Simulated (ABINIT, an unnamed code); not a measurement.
LiBH4 (F-43m), treated twice.

```xyz
6
Lattice="0.0000 2.8553 2.8553 2.8553 0.0000 2.8553 2.8553 2.8553 0.0000" Properties=species:S:1:pos:R:3 pbc="T T T"
Li    0.0000    0.0000    0.0000
B     2.8553    2.8553    2.8553
H     2.1517    2.1517    2.1517
H     2.1517    3.5589    3.5589
H     3.5589    3.5589    2.1517
H     3.5589    2.1517    3.5589
```

The cell and positions are those that the Materials Project relaxed with its own functionals (PBE, PBE+U or r2SCAN), kept fixed.

The first (ABINIT, G0W0 on PBEsol, norm-conserving files, 4×4×4 mesh, 61 bands, screening to 141.5 eV, Godby-Needs plasmon pole) moved the gap on the mesh from 5.99 eV to 8.45 eV.

**Question.** What gap does the second give (unnamed code, G0W0 on PBEsol, PAW, 4×4×4 mesh, 61 bands, screening to 141.5 eV, contour deformation)?

8.47 eV, that is +0.01 eV from the first. These two treatments agree here; that need not hold for other pole counts or grids.

In the G0W0 run levels were corrected at 2 k points alone, so a gap called «on the mesh» is the least over those, and an edge elsewhere would be missed.

The 4×4×4 mesh is coarse for this cell (its supercell is 16 Å along the shortest edge). The RPA ε∞ on it, from the PBEsol start, is 2.90; such meshes misread the long-range screening, most where the gap is narrow.

Measured cost of this study's runs, whether or not they are used above (PBEsol, LiBH4, 6 atoms), all on 1 thread of Arm Neoverse V2, shared host:

| program | run | k-mesh | cutoff | bands | empty bands | screening cutoff | frequencies | wall time |
| --- | --- | --- | --- | --- | --- | --- | --- | --- |
| unnamed code | G0W0 | 4×4×4 | 420 eV | – | 56 | 141.5 eV | contour deformation | 4.8 s |

Each time is that of one step. Some steps read the files of earlier runs, which need not all be listed here.

[Paths, hosts, dates, memory and timing lines, banners, echoed tables and standing remarks are left out of the program output.]

[Logs are printed without paths, hosts, clocks, repeated set-up lines and the standing remarks that a program may print on its own settings, such as how far it seeks lower states.]

[Runs of the session that timed out or met a known fault of the program may be left out.]

[Hosts, paths, dates, database ids (printed as entryN), source tags and the programs' standing remarks are cut or masked in the printed files.]

[G0W0 gaps are taken among the corrected bands and points alone; a level outside them can change the order at an edge.]

[Where the unnamed code stands beside ABINIT at settings called matched, ABINIT's density can come from a denser mesh and the files from another edition; pairs whose starting gaps differed by over 0.03 eV were left out, so agreement reads better than it is.]
